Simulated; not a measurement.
# The substitutional impurity Ca_Sn in SnO2 (P4_2/mnm) at charge 0

One charge state (0) of a substitutional impurity in SnO2 (P4_2/mnm), run in a cell of 72 host atoms with 1 Sn taken out and 1 Ca put in.

Main program and level: unnamed code; plane-wave PAW DFT, r2SCAN and PBEsol; relaxation and single points of a defect supercell.

## Step 1: The structure

The cell holds 72 atoms: 23 Sn, 48 O and 1 Ca. Cell: a = 9.516 Å, b = 9.516 Å, c = 9.602 Å, α = 90.0°, β = 90.0°, γ = 90.0°. It derives from SnO2 (space group P4_2/mnm). Nearest the centre at fractional (0.500, 0.500, 0.667): Ca68 at 0.00 Å, O71 at 2.06 Å, O18 at 2.06 Å, O28 at 2.07 Å, O45 at 2.07 Å, O34 at 2.07 Å, O51 at 2.07 Å, Sn62 at 3.20 Å.

Coordinates:

```xyz
72
Lattice="9.5155 0.0000 0.0000 0.0000 9.5155 0.0000 0.0000 0.0000 9.6020" Properties=species:S:1:pos:R:3 pbc="T T T"
Sn    2.3789    2.3789    1.6003
Sn    0.0000    0.0000    0.0000
O     0.9233    3.8345    1.6003
O     3.8345    0.9233    1.6003
O     1.4556    1.4556    0.0000
O     3.3022    3.3022    0.0000
Sn    2.3789    2.3789    4.8010
Sn    0.0000    0.0000    3.2007
O     0.9233    3.8345    4.8010
O     3.8345    0.9233    4.8010
O     1.4556    1.4556    3.2007
O     3.3022    3.3022    3.2007
Sn    2.3789    2.3789    8.0017
Sn    0.0000    0.0000    6.4014
O     0.9233    3.8345    8.0017
O     3.8345    0.9233    8.0017
O     1.4556    1.4556    6.4014
O     3.3022    3.3022    6.4014
Sn    2.3789    7.1366    1.6003
Sn    0.0000    4.7578    0.0000
O     0.9233    8.5922    1.6003
O     3.8345    5.6810    1.6003
O     1.4556    6.2134    0.0000
O     3.3022    8.0599    0.0000
Sn    2.3789    7.1366    4.8010
Sn    0.0000    4.7578    3.2007
O     0.9233    8.5922    4.8010
O     3.8345    5.6810    4.8010
O     1.4556    6.2134    3.2007
O     3.3022    8.0599    3.2007
Sn    2.3789    7.1366    8.0017
Sn    0.0000    4.7578    6.4014
O     0.9233    8.5922    8.0017
O     3.8345    5.6810    8.0017
O     1.4556    6.2134    6.4014
O     3.3022    8.0599    6.4014
Sn    7.1366    2.3789    1.6003
Sn    4.7578    0.0000    0.0000
O     5.6810    3.8345    1.6003
O     8.5922    0.9233    1.6003
O     6.2134    1.4556    0.0000
O     8.0599    3.3022    0.0000
Sn    7.1366    2.3789    4.8010
Sn    4.7578    0.0000    3.2007
O     5.6810    3.8345    4.8010
O     8.5922    0.9233    4.8010
O     6.2134    1.4556    3.2007
O     8.0599    3.3022    3.2007
Sn    7.1366    2.3789    8.0017
Sn    4.7578    0.0000    6.4014
O     5.6810    3.8345    8.0017
O     8.5922    0.9233    8.0017
O     6.2134    1.4556    6.4014
O     8.0599    3.3022    6.4014
Sn    7.1366    7.1366    1.6003
Sn    4.7578    4.7578    0.0000
O     5.6810    8.5922    1.6003
O     8.5922    5.6810    1.6003
O     6.2134    6.2134    0.0000
O     8.0599    8.0599    0.0000
Sn    7.1366    7.1366    4.8010
Sn    4.7578    4.7578    3.2007
O     5.6810    8.5922    4.8010
O     8.5922    5.6810    4.8010
O     6.2134    6.2134    3.2007
O     8.0599    8.0599    3.2007
Sn    7.1366    7.1366    8.0017
Ca    4.7578    4.7578    6.4014
O     5.6810    8.5922    8.0017
O     8.5922    5.6810    8.0017
O     6.2134    6.2134    6.4014
O     8.0599    8.0599    6.4014
```

Known beforehand: the electronic dielectric constant, (4.60, 4.60, 4.91), and the static one, (13.48, 13.48, 10.42), from a response run on this crystal (DFPT, PBEsol) at that run's own cell.

The cell's shortest repeat is 9.5 Å.

## Step 2: Relaxation, r2SCAN

Random displacements of about 0.05 Å break the site symmetry at the start, so that the relaxation can reach a distorted minimum if there is one. Forces are taken at one point at (¼, ¼, ¼).

Contents of q0.relax/input.yaml:

```yaml
crystal:
  lattice:
    - [4.75775154, 0.0, 0.0]
    - [0.0, 4.75775154, 0.0]
    - [0.0, 0.0, 3.20068146]
  atoms:
    - { symbol: Sn, position: [0.5, 0.5, 0.5] }
    - { symbol: Sn, position: [0.0, 0.0, 0.0] }
    - { symbol: O, position: [0.19405723, 0.80594277, 0.5] }
    - { symbol: O, position: [0.80594277, 0.19405723, 0.5] }
    - { symbol: O, position: [0.30594277, 0.30594277, 0.0] }
    - { symbol: O, position: [0.69405723, 0.69405723, 0.0] }
  supercell: [2, 2, 3]
  defects: [{ substitution: { at: 67, symbol: Ca } }]
basis:
  ecutwfc: 500
  xc_grid: 2
hamiltonian:
  xc: r2scan
  pseudopotentials: { kind: paw, paw: { folder: soft_1 } }
kpoints:
  mp_grid: { grid: [1, 1, 1], shift: [0.25, 0.25, 0.25] }
scf:
  occupations: { method: fixed }
  max_iter: 80
output:
  forces: true
  charged_corrections: { epsilon: [4.6, 4.6, 4.91], static_epsilon: [13.48, 13.48, 10.42] }
relax:
  f_tol: 0.02
  max_steps: 80
  random_displacement: { amplitude: 0.05, seed: 2111 }
checkpoint:
  write: "../q0.relax.run"
  compress: false
  write_wavefunctions: true
  write_every: 100000
```

Command:

```
$ dft run input.yaml --threads 8 --pin off --max-ram 15073MiB --backend cpu --events-out ev --progress --plain --runs-dir out
```

Numbers of over 12 decimals in the logs are rounded to 6 here.

What it wrote:

```text
[... repeated set-up lines and file paths are left out, and long positions are rounded to six places ...]
Engine: dft, aarch64-unknown-linux-gnu
Pseudopotentials: kind: paw
Pseudopotential: Sn, paw, valence charge 14, recommended cutoff 500 eV (meta_gga), soft_1/Sn.paw
Pseudopotential: O, paw, valence charge 6, recommended cutoff 500 eV (meta_gga), soft_1/O.paw
Pseudopotential: Ca, paw, valence charge 10, recommended cutoff 500 eV (meta_gga), soft_1/Ca.paw
Functional definition: r2SCAN
  parameter k0 = 0.174
  parameter k1 = 0.065
  parameter a1 = 4.9479
  exchange = r2scan_x(k0 = k0, k1 = k1, a1 = a1)
  correlation = r2scan_c
Crystal: 72 atoms, lattice volume = 869.415 Å³
Basis set: ecut = 500 eV, 22119 PW (Γ), exchange–correlation on 144×144×144 points (8 copies of the dense FFT grid, shifted against one another)
Bands: 382, of which v1, the nominal top of the filled ones, is band 310 counted from 1 (309 counted from 0)
Symmetry: 1 space group operations
k-points: 1
Non-local potential: Sn, projectors of the file, l = 0: 2, l = 1: 2, l = 2: 2, l = 3: 1
Non-local potential: O, projectors of the file, l = 0: 2, l = 1: 2, l = 2: 1
Non-local potential: Ca, projectors of the file, l = 0: 3, l = 1: 2, l = 2: 2
PAW form: soft (Blöchl's): semilocal exchange-correlation on the pseudo side does not see the compensation charge
PAW frozen core: Sn, regenerated for the run's functional (the file was generated under x = pbe(κ = 0.804, μ = 0.219515), c = pbe(β = 0.066725))
PAW frozen core: O, regenerated for the run's functional (the file was generated under x = pbe(κ = 0.804, μ = 0.219515), c = pbe(β = 0.066725))
PAW frozen core: Ca, regenerated for the run's functional (the file was generated under x = pbe(κ = 0.804, μ = 0.219515), c = pbe(β = 0.066725))
PAW one-centre angular grid: Sn, 590 points (default); XC on 160 Gauss nodes
PAW one-centre angular grid: O, 302 points (default); XC on 160 Gauss nodes
PAW one-centre angular grid: Ca, 302 points (default); XC on 160 Gauss nodes
Initial density: superposition of atomic densities (chi_scale 0.1, normalization cell, long waves kept (reshape's long-wave potential 0.12 eV rms))
Initial wavefunctions: pseudopotential atomic-orbital guess
Functional: x = r2scan, c = r2scan; τ floored in thin density (d = 2e-4 eV/Å³)
SCF iter   1: F=—  HF=-168017.577631 eV  |F-HF|=—  |Δ(HF+E_count)|=         —  Δρ=8.32e-2  dr2=7.21e1  dr2_τ=6.11e0  ethr=3.10e-3  ⟨swp⟩=4.0  Hψ=1215  notcnv=0  defer=70
preconditioner: auto → Resta (q_TF=auto, 2.579 Å⁻¹)  ε∞=3.2  [insulator: Δε(μ)=0.220 eV  Ē_g=20.927 eV  n_scr=250 (ndim 8)  ℏωp=31.3 eV  f_vac=0.000  ε∞_Penn≈3.2]
SCF iter   2: F=—  HF=-168007.896990 eV  |F-HF|=—  |Δ(HF+E_count)|=    9.68e0  Δρ=4.88e-2  dr2=1.51e1  dr2_τ=1.30e0  ethr=3.10e-3  ⟨swp⟩=3.0  Hψ=731  notcnv=0  defer=70
SCF iter   3: F=—  HF=-168009.028204 eV  |F-HF|=—  |Δ(HF+E_count)|=    1.13e0  Δρ=3.39e-2  dr2=1.18e1  dr2_τ=8.72e-1  ethr=2.43e-3  ⟨swp⟩=2.0  Hψ=726  notcnv=0  defer=70
SCF iter   4: F=—  HF=-168008.192692 eV  |F-HF|=—  |Δ(HF+E_count)|=   8.36e-1  Δρ=1.80e-2  dr2=3.57e0  dr2_τ=1.77e-1  ethr=1.90e-3  ⟨swp⟩=2.0  Hψ=565  notcnv=0  defer=70
SCF iter   5: F=—  HF=-168009.038245 eV  |F-HF|=—  |Δ(HF+E_count)|=   8.46e-1  Δρ=3.59e-2  dr2=1.53e1  dr2_τ=7.62e-1  ethr=5.75e-4  ⟨swp⟩=3.0  Hψ=507  notcnv=0  defer=70  recentre
SCF iter   6: F=—  HF=-168008.152243 eV  |F-HF|=—  |Δ(HF+E_count)|=   8.86e-1  Δρ=1.65e-2  dr2=3.53e0  dr2_τ=1.28e-1  ethr=5.75e-4  ⟨swp⟩=2.0  Hψ=561  notcnv=0  defer=70
SCF iter   7: F=—  HF=-168008.024537 eV  |F-HF|=—  |Δ(HF+E_count)|=   1.28e-1  Δρ=5.98e-3  dr2=3.58e-1  dr2_τ=1.44e-2  ethr=5.70e-4  ⟨swp⟩=2.0  Hψ=316  notcnv=0  defer=68
SCF iter   8: F=—  HF=-168008.016086 eV  |F-HF|=—  |Δ(HF+E_count)|=   8.45e-3  Δρ=4.89e-3  dr2=2.56e-1  dr2_τ=1.95e-2  ethr=5.78e-5  ⟨swp⟩=3.0  Hψ=468  notcnv=0  defer=70
SCF iter   9: F=—  HF=-168008.009664 eV  |F-HF|=—  |Δ(HF+E_count)|=   6.42e-3  Δρ=3.74e-3  dr2=1.49e-1  dr2_τ=6.40e-3  ethr=4.14e-5  ⟨swp⟩=2.0  Hψ=418  notcnv=0  defer=70
SCF iter  10: F=—  HF=-168008.008841 eV  |F-HF|=—  |Δ(HF+E_count)|=   8.23e-4  Δρ=2.58e-3  dr2=7.45e-2  dr2_τ=5.10e-3  ethr=2.41e-5  ⟨swp⟩=2.0  Hψ=335  notcnv=0  defer=70
SCF iter  11: F=—  HF=-168008.005364 eV  |F-HF|=—  |Δ(HF+E_count)|=   3.48e-3  Δρ=1.27e-3  dr2=1.94e-2  dr2_τ=8.12e-4  ethr=1.20e-5  ⟨swp⟩=2.0  Hψ=328  notcnv=0  defer=70
SCF iter  12: F=—  HF=-168008.004587 eV  |F-HF|=—  |Δ(HF+E_count)|=   7.77e-4  Δρ=6.29e-4  dr2=4.58e-3  dr2_τ=1.48e-4  ethr=3.12e-6  ⟨swp⟩=2.0  Hψ=316  notcnv=0  defer=69
SCF iter  13: F=—  HF=-168008.005611 eV  |F-HF|=—  |Δ(HF+E_count)|=   1.02e-3  Δρ=4.20e-4  dr2=1.86e-3  dr2_τ=1.19e-4  ethr=7.38e-7  ⟨swp⟩=2.0  Hψ=326  notcnv=0  defer=67
SCF iter  14: F=—  HF=-168008.005533 eV  |F-HF|=—  |Δ(HF+E_count)|=   7.86e-5  Δρ=1.97e-4  dr2=3.42e-4  dr2_τ=2.18e-5  ethr=2.99e-7  ⟨swp⟩=2.0  Hψ=335  notcnv=0  defer=67
SCF iter  15: F=—  HF=-168008.005541 eV  |F-HF|=—  |Δ(HF+E_count)|=   8.45e-6  Δρ=1.15e-4  dr2=1.22e-4  dr2_τ=9.69e-6  ethr=5.52e-8  ⟨swp⟩=2.0  Hψ=459  notcnv=0  defer=67
SCF iter  16: F=—  HF=-168008.005543 eV  |F-HF|=—  |Δ(HF+E_count)|=   1.55e-6  Δρ=6.05e-5  dr2=3.81e-5  dr2_τ=2.46e-6  ethr=1.97e-8  ⟨swp⟩=2.0  Hψ=324  notcnv=0  defer=67
SCF iter  17: F=-168008.005538 eV  HF=-168008.005544 eV  |F-HF|=5.59e-6  |Δ(HF+E_count)|=   1.11e-6  Δρ=3.14e-5  dr2=9.28e-6  dr2_τ=5.81e-7  ethr=1.61e-9  ⟨swp⟩=3.0  Hψ=991  notcnv=0
SCF 1 converged in 17 iterations: F = -168008.005538 eV  dr2 = 9.28e-6
  greatest PAW one-centre occupation: 0.996 electrons in one spin orbital (limit 2), on the Ca atom at site 67 (counted from 0), in its partial waves of l = 0
relax step   1: F+E_penalty+E_count = -168008.00553834 eV  Δ(F+E_penalty+E_count) = +0.000e0 eV  max|allowed force component| = 3.478e0 eV/Å  Δτ_max = 0.0000 Å  (17 SCF iters, dr2 threshold 1.00e-5 eV, accepted)
[... the SCF cycles and remarks between the steps are left out from here to the last step ...]
relax step   2: F+E_penalty+E_count = -168010.90430183 eV  Δ(F+E_penalty+E_count) = -2.899e0 eV  max|allowed force component| = 9.731e-1 eV/Å  Δτ_max = 0.1612 Å  (11 SCF iters, dr2 threshold 1.00e-4 eV, accepted)
relax step   3: F+E_penalty+E_count = -168011.32334407 eV  Δ(F+E_penalty+E_count) = -4.190e-1 eV  max|allowed force component| = 1.176e-1 eV/Å  Δτ_max = 0.0782 Å  (11 SCF iters, dr2 threshold 5.92e-5 eV, accepted)
relax step   4: F+E_penalty+E_count = -168011.33444889 eV  Δ(F+E_penalty+E_count) = -1.110e-2 eV  max|allowed force component| = 2.519e-2 eV/Å  Δτ_max = 0.0196 Å  (10 SCF iters, dr2 threshold 8.64e-7 eV, accepted)
SCF iter   1: F=—  HF=-168011.333432 eV  |F-HF|=—  |Δ(HF+E_count)|=         —  Δρ=2.46e-4  dr2=3.03e-4  dr2_τ=1.88e-3  ethr=4.73e-7  ⟨swp⟩=4.0  Hψ=762  notcnv=0  defer=70
SCF iter   2: F=—  HF=-168011.333588 eV  |F-HF|=—  |Δ(HF+E_count)|=   1.56e-4  Δρ=1.72e-4  dr2=2.48e-4  dr2_τ=1.80e-5  ethr=4.90e-8  ⟨swp⟩=2.0  Hψ=724  notcnv=0  defer=67
SCF iter   3: F=—  HF=-168011.333627 eV  |F-HF|=—  |Δ(HF+E_count)|=   3.83e-5  Δρ=1.51e-4  dr2=2.35e-4  dr2_τ=1.61e-5  ethr=4.00e-8  ⟨swp⟩=2.0  Hψ=464  notcnv=0  defer=67
SCF iter   4: F=—  HF=-168011.333602 eV  |F-HF|=—  |Δ(HF+E_count)|=   2.41e-5  Δρ=4.83e-5  dr2=2.64e-5  dr2_τ=1.60e-6  ethr=3.79e-8  ⟨swp⟩=2.0  Hψ=460  notcnv=0  defer=67
SCF iter   5: F=—  HF=-168011.334695 eV  |F-HF|=—  |Δ(HF+E_count)|=   1.09e-3  Δρ=6.93e-5  dr2=6.39e-5  dr2_τ=3.08e-6  ethr=4.25e-9  ⟨swp⟩=2.0  Hψ=463  notcnv=0  defer=67  recentre
SCF iter   6: F=—  HF=-168011.334692 eV  |F-HF|=—  |Δ(HF+E_count)|=   2.30e-6  Δρ=2.14e-5  dr2=5.42e-6  dr2_τ=3.56e-7  ethr=4.25e-9  ⟨swp⟩=2.0  Hψ=459  notcnv=0  defer=67
SCF iter   7: F=—  HF=-168011.334692 eV  |F-HF|=—  |Δ(HF+E_count)|=   1.79e-7  Δρ=9.44e-6  dr2=8.73e-7  dr2_τ=7.12e-8  ethr=8.74e-10  ⟨swp⟩=2.0  Hψ=326  notcnv=0  defer=67
SCF iter   8: F=—  HF=-168011.334692 eV  |F-HF|=—  |Δ(HF+E_count)|=   4.05e-8  Δρ=3.89e-6  dr2=1.22e-7  dr2_τ=1.37e-8  ethr=1.41e-10  ⟨swp⟩=2.0  Hψ=451  notcnv=0  defer=67
SCF iter   9: F=-168011.334692 eV  HF=-168011.334692 eV  |F-HF|=9.46e-9  |Δ(HF+E_count)|=   1.44e-8  Δρ=2.29e-6  dr2=3.35e-8  dr2_τ=4.39e-9  ethr=1.61e-11  ⟨swp⟩=4.0  Hψ=1073  notcnv=0
SCF 5 converged in 9 iterations: F = -168011.334692 eV  dr2 = 3.35e-8
relax step   5: F+E_penalty+E_count = -168011.33469221 eV  Δ(F+E_penalty+E_count) = -2.433e-4 eV  max|allowed force component| = 6.483e-3 eV/Å  Δτ_max = 0.0021 Å  (9 SCF iters, accepted)
NSCF: frozen V_eff on 1 k-points
the band table was solved once a step of the walk had ended and its energy, with any forces and stress, was formed, with the checks that follow a solve (1667 applications of the Hamiltonian). They found nothing against the state; [...]
iter 1 solved again at ethr=5.38e-12 eV; its pass at ethr=3.10e-3 eV (dr2=3.34e-8 eV) is discarded
SCF iter   1: F=—  HF=-168011.334692 eV  |F-HF|=—  |Δ(HF+E_count)|=         —  Δρ=2.29e-6  dr2=3.35e-8  dr2_τ=4.38e-9  ethr=5.38e-12  ⟨swp⟩=1.0  Hψ=1062  notcnv=0
SCF iter   2: F=-168011.334692 eV  HF=-168011.334692 eV  |F-HF|=3.79e-8  |Δ(HF+E_count)|=   2.14e-8  Δρ=2.34e-6  dr2=5.81e-8  dr2_τ=3.75e-9  ethr=5.38e-12  ⟨swp⟩=3.0  Hψ=1002  notcnv=0
SCF 6 converged in 2 iterations: F = -168011.334692 eV  dr2 = 5.81e-8
NSCF: frozen V_eff on 1 k-points
the band table was solved once a step of the walk had ended and its energy, with any forces and stress, was formed, with the checks that follow a solve (1212 applications of the Hamiltonian). They found nothing against the state; [...]
SCF converged after 2 iterations
Free energy (F): -168011.334692 eV
Harris-Foulkes:  -168011.334692 eV  (|F-HF|=3.79e-8)
Internal energy: -168011.334692 eV  (E = F + TS)
E sigma→0 (E₀):  -168011.334692 eV
Fermi energy:    8.432750 eV
--- Per-component energies (eV) ---
  E_band       = -2013.331598
  E_kinetic    = 12350.697406
  E_local      = -38368.739443  (includes V_loc(G=0)·N_el)
  E_nonlocal   = 5924.153527
  E_hartree    = 17365.269854
  E_xc         = -6169.268311
  E_vxc        = -7010.336993  (∫ρ·V_xc dr)
  E_paw        = -109994.647149  (= ΣΔE_a)
  E_vpaw       = -10079.529849  (= ΣTr[D̂ρ^β])
  E_aug_tail   = 0.014876  (compensation charges beyond the density's cutoff)
  E_vtau       = 439.869271  (kinetic-family band-sum trace: ∫τ·v_τ [+ j·A + Jᵃ·Aᵃ] dr)
  E_ewald      = -49133.973999
  E_core_change = 15.158548  (= ΣΔE_core)
  E_smearing   = -0.000000  (= −TS)
  E_closure    = -0.000000  (closes the sum)
  Σ components = -168011.334692   (vs F -168011.334692, Δ=0.00e0)
--- Forces (eV/Å), atoms counted from 1 ---
  atom   1  Sn     0.00233230     0.00062912     0.00198889
  atom   2  Sn     0.00073442    -0.00381396     0.00165050
  [... 15 atoms left out ...]
  atom  18  O      0.00000847     0.00100258     0.00210683
  [... 9 atoms left out ...]
  atom  28  O      0.00338539    -0.00285392    -0.00217466
  [... 5 atoms left out ...]
  atom  34  O      0.00307047    -0.00242707     0.00182136
  [... 10 atoms left out ...]
  atom  45  O     -0.00495474     0.00419474    -0.00312506
  [... 5 atoms left out ...]
  atom  51  O     -0.00251595     0.00230228     0.00157311
  [... 1 atom left out ...]
  atom  53  O     -0.00355608    -0.00414578    -0.00098452
  [... 2 atoms left out ...]
  atom  56  Sn    -0.00289484     0.00137892     0.00400803
  [... 5 atoms left out ...]
  atom  62  Sn     0.00483928    -0.00646483    -0.00278528
  [... 5 atoms left out ...]
  atom  68  Ca    -0.00238772    -0.00180526     0.00065220
  [... 2 atoms left out ...]
  atom  71  O      0.00077813    -0.00013336    -0.00130159
  [... 1 atom left out ...]
  max |Σ_I F_I| component: 6.23e-4 eV/Å
--- Band table (eV) ---
  k-point 0: bands = ["-28.6699", "-12.8989", "-12.8866", "-12.8209", [... 374 left out ...] "20.5811", "20.7282", "20.7935", "20.8265"]
--- Relaxed structure (5 steps of the walk, 5 accepted, 0 SCFs on fresh bases) ---
  F+E_penalty+E_count = -168011.33469221 eV   max|allowed force component| = 6.483e-3 eV/Å
  atoms:
    - { symbol: Sn, position: [0.249805, 0.250092, 0.166732] }
    - { symbol: Sn, position: [-0.000269, 5.90809528344184e-5, 0.000343] }
    [... 15 atoms left out ...]
    - { symbol: O, position: [0.337142, 0.337339, 0.666686] }
    [... 9 atoms left out ...]
    - { symbol: O, position: [0.396367, 0.602952, 0.482934] }
    [... 5 atoms left out ...]
    - { symbol: O, position: [0.396713, 0.603288, 0.850310] }
    [... 10 atoms left out ...]
    - { symbol: O, position: [0.602762, 0.396732, 0.482883] }
    [... 5 atoms left out ...]
    - { symbol: O, position: [0.603097, 0.397081, 0.850318] }
    [... 1 atom left out ...]
    - { symbol: O, position: [0.652493, 0.153386, 0.666567] }
    [... 2 atoms left out ...]
    - { symbol: Sn, position: [0.499861, 0.500126, 0.000669] }
    [... 5 atoms left out ...]
    - { symbol: Sn, position: [0.499631, 0.499991, 0.332552] }
    [... 5 atoms left out ...]
    - { symbol: Ca, position: [0.499826, 0.500069, 0.666605] }
    [... 2 atoms left out ...]
    - { symbol: O, position: [0.662442, 0.662787, 0.666542] }
    [... 1 atom left out ...]
```

The job ended after 2 min (8 threads of Arm Neoverse V1, shared host; peak memory 2.8 GiB; 15 min of CPU time).

Relaxation path:

| step | energy less that of the first step (eV) | largest force component (eV/Å) |
| --- | --- | --- |
| 1 | 0.0000 | 3.4775 |
| 2 | -2.8988 | 0.9731 |
| 3 | -3.3178 | 0.1176 |
| 4 | -3.3289 | 0.0252 |
| 5 | -3.3292 | 0.0065 |

The atoms that moved most (Å, from the sites as typed, ahead of the random displacement, the mean shift of all atoms taken out):

| atom | dx | dy | dz | length |
| --- | --- | --- | --- | --- |
| O45 | 0.057 | -0.060 | -0.164 | 0.183 |
| O51 | 0.060 | -0.056 | 0.164 | 0.183 |
| O34 | -0.057 | 0.059 | 0.164 | 0.183 |
| O28 | -0.060 | 0.056 | -0.163 | 0.183 |
| O71 | 0.092 | 0.093 | -0.001 | 0.131 |
| O18 | -0.092 | -0.092 | 0.001 | 0.130 |
| O48 | 0.051 | -0.033 | -0.021 | 0.064 |
| O23 | -0.051 | 0.033 | 0.021 | 0.064 |

The largest force component ends at 0.0065 eV/Å, within the tolerance of 0.02 eV/Å. The energy fell by 3.33 eV, counted from the randomly displaced start.

Neighbours of Ca68 at the end:

| atom | distance (Å) |
| --- | --- |
| O71 | 2.189 |
| O18 | 2.190 |
| O51 | 2.244 |
| O28 | 2.245 |
| O45 | 2.245 |
| O34 | 2.245 |
| Sn62 | 3.208 |
| Sn56 | 3.208 |

(Continued in part 2 of 2.)

[Logs are printed without paths, hosts, clocks, repeated set-up lines and the standing remarks that a program may print on its own settings, such as how far it seeks lower states.]

[Hosts, paths, dates, database ids (printed as entryN), source tags and the programs' standing remarks are cut or masked in the printed files.]

[A defect's name tells the site on which it was built; relaxed atoms can leave that site.]

[For some hosts the program warned that the k-mesh of the response run may be too coarse for force constants and the static dielectric constant; such warnings are not shown here.]
